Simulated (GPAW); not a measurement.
# Calculated records

```
Optical response of AlN
1.0
     3.11300    0.00000    0.00000
    -1.55650    2.69594    0.00000
     0.00000    0.00000    4.98100
Al N
2 2
Direct
  0.66667 0.33333 0.50000
  0.33333 0.66667 0.00000
  0.66667 0.33333 0.88000
  0.33333 0.66667 0.38000
# method: DFT, LDA, plane-wave PAW (GPAW data sets), scalar-relativistic, RPA, optical limit (and 2 further levels or steps)
# program: GPAW 26.7.0
# settings of one run: response mesh 12×12×6, line width 0.15 eV, local field cutoff 50 eV, cutoff 500 eV, RPA kernel
# cost: 3 runs, 96 s in all on 1 thread of Arm Neoverse V2, shared host (the runs of this entry)
# notes: The database entry behind the starting cell differs from later determinations by our own check (inner coordinate u about 0.002 short). Excitons and phonon-assisted transitions are missing; LDA gaps are as a rule too small, which pulls the onset down and ε∞ up. Distinct maxima of Im ε, read by a parabola through the highest points, lie at 7.80 eV (8.5), 8.46 eV (6.9), 10.72 eV (4.4) and 12.39 eV (4.7) for E ∥ x.
# electronic dielectric constant ε∞, mean over x, y and z (by symmetry where fewer were run) (RPA): 4.42
# main peak of Im epsilon, first axis: 7.80 eV
```

```
Dielectric function and optical constants of BN
1.0
     2.49824    0.00000    0.00000
    -1.24912    2.16354    0.00000
     0.00000    0.00000    6.63570
N B
2 2
Direct
  0.66667 0.33333 0.25000
  0.33333 0.66667 0.75000
  0.66667 0.33333 0.75000
  0.33333 0.66667 0.25000
# method: DFT, LDA, plane-wave PAW (GPAW data sets), scalar-relativistic, RPA, optical limit (and 1 further level or step)
# program: GPAW 26.7.0
# settings of one run: response mesh 15×15×5, line width 0.15 eV, local field cutoff 50 eV, cutoff 500 eV, RPA kernel
# cost: 2 runs, 1.8 min in all on 1 thread of Arm Neoverse V2, shared host (the runs of this entry)
# notes: The database entry behind the starting cell differs from later determinations by our own check (about 0.3 % short, minor phase). Excitons and phonon-assisted transitions are missing; LDA gaps are as a rule too small, which pulls the onset down and ε∞ up.
# electronic dielectric constant ε∞, mean over x, y and z (by symmetry where fewer were run) (RPA): 4.07
# main peak of Im epsilon, first axis: 5.74 eV
# centre of weight of the strongest loss peak in the window, first axis: 7.94 eV
```

[Machine, clock and banner lines and Python warnings are left out of the logs.]

[Logs are printed without paths, hosts, clocks, repeated set-up lines and the standing remarks that a program may print on its own settings, such as how far it seeks lower states.]

[Hosts, paths, dates, database ids (printed as entryN), source tags and the programs' standing remarks are cut or masked in the printed files.]
